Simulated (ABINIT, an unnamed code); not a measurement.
An input for ABINIT 10.8.3.22 (patched build) (BN (P6_3mc)):

```
acell 3*1.0 Angstrom
rprim 
  2.536000000002 -0.000000000000 0.000000000000
  -1.268000000000 2.196240423999 0.000000000000
  0.000000000000 0.000000000000 4.199000000000
ntypat 2
znucl 5 7
natom 4
typat 1 1 2 2
xred 
  0.666666666667 0.333333333333 0.000000000000
  0.333333333333 0.666666666667 0.500000000000
  0.666666666667 0.333333333333 0.375000000000
  0.333333333333 0.666666666667 0.875000000000
pp_dirpath "pseudos"
pseudos "B.upf, N.upf"
ecut 36
ngkpt 6 6 4
nshiftk 1
shiftk 0.11 0.21 0.31
kptopt 3
chksymbreak 0
istwfk *1
occopt 1
irdwfk 1
optdriver 99
bs_calctype 1
mbpt_sciss 1.738 eV
bs_loband 4
nband 12
bs_exchange_term 1
bs_coulomb_term 21
bs_coupling 0
bs_algorithm 2
bs_freq_mesh 0 16 0.1 eV
zcut 0.15 eV
ecuteps 3
ecutwfn 18
inclvkb 2
mdf_epsinf 4.64
irdden 1
bs_haydock_niter 300
bs_haydock_tol -0.02 0
indata_prefix "in"
outdata_prefix "out"
tmpdata_prefix "tmp"
```

The database entry behind the starting cell has ideal inner coordinates that were not refined, so it need not match the best structure at ambient conditions.

```sh
abinit run.abi > log
```

Estimate wall time and host memory on 1 MPI rank of Arm Neoverse V2, shared host.

It took 2.1 min; on shared hardware allow 62 s to 4.2 min. Peak host memory was 0.29 GiB.

The kernel grows as the square of the matrix size, and full diagonalisation as its cube.

[Paths, hosts, dates, memory and timing lines, banners, echoed tables and standing remarks are left out of the program output.]

[Logs are printed without paths, hosts, clocks, repeated set-up lines and the standing remarks that a program may print on its own settings, such as how far it seeks lower states.]

[Runs of the session that timed out or met a known fault of the program may be left out.]

[Hosts, paths, dates, database ids (printed as entryN), source tags and the programs' standing remarks are cut or masked in the printed files.]

[G0W0 gaps are taken among the corrected bands and points alone; a level outside them can change the order at an edge.]

[Where the unnamed code stands beside ABINIT at settings called matched, ABINIT's density can come from a denser mesh and the files from another edition; pairs whose starting gaps differed by over 0.03 eV were left out, so agreement reads better than it is.]
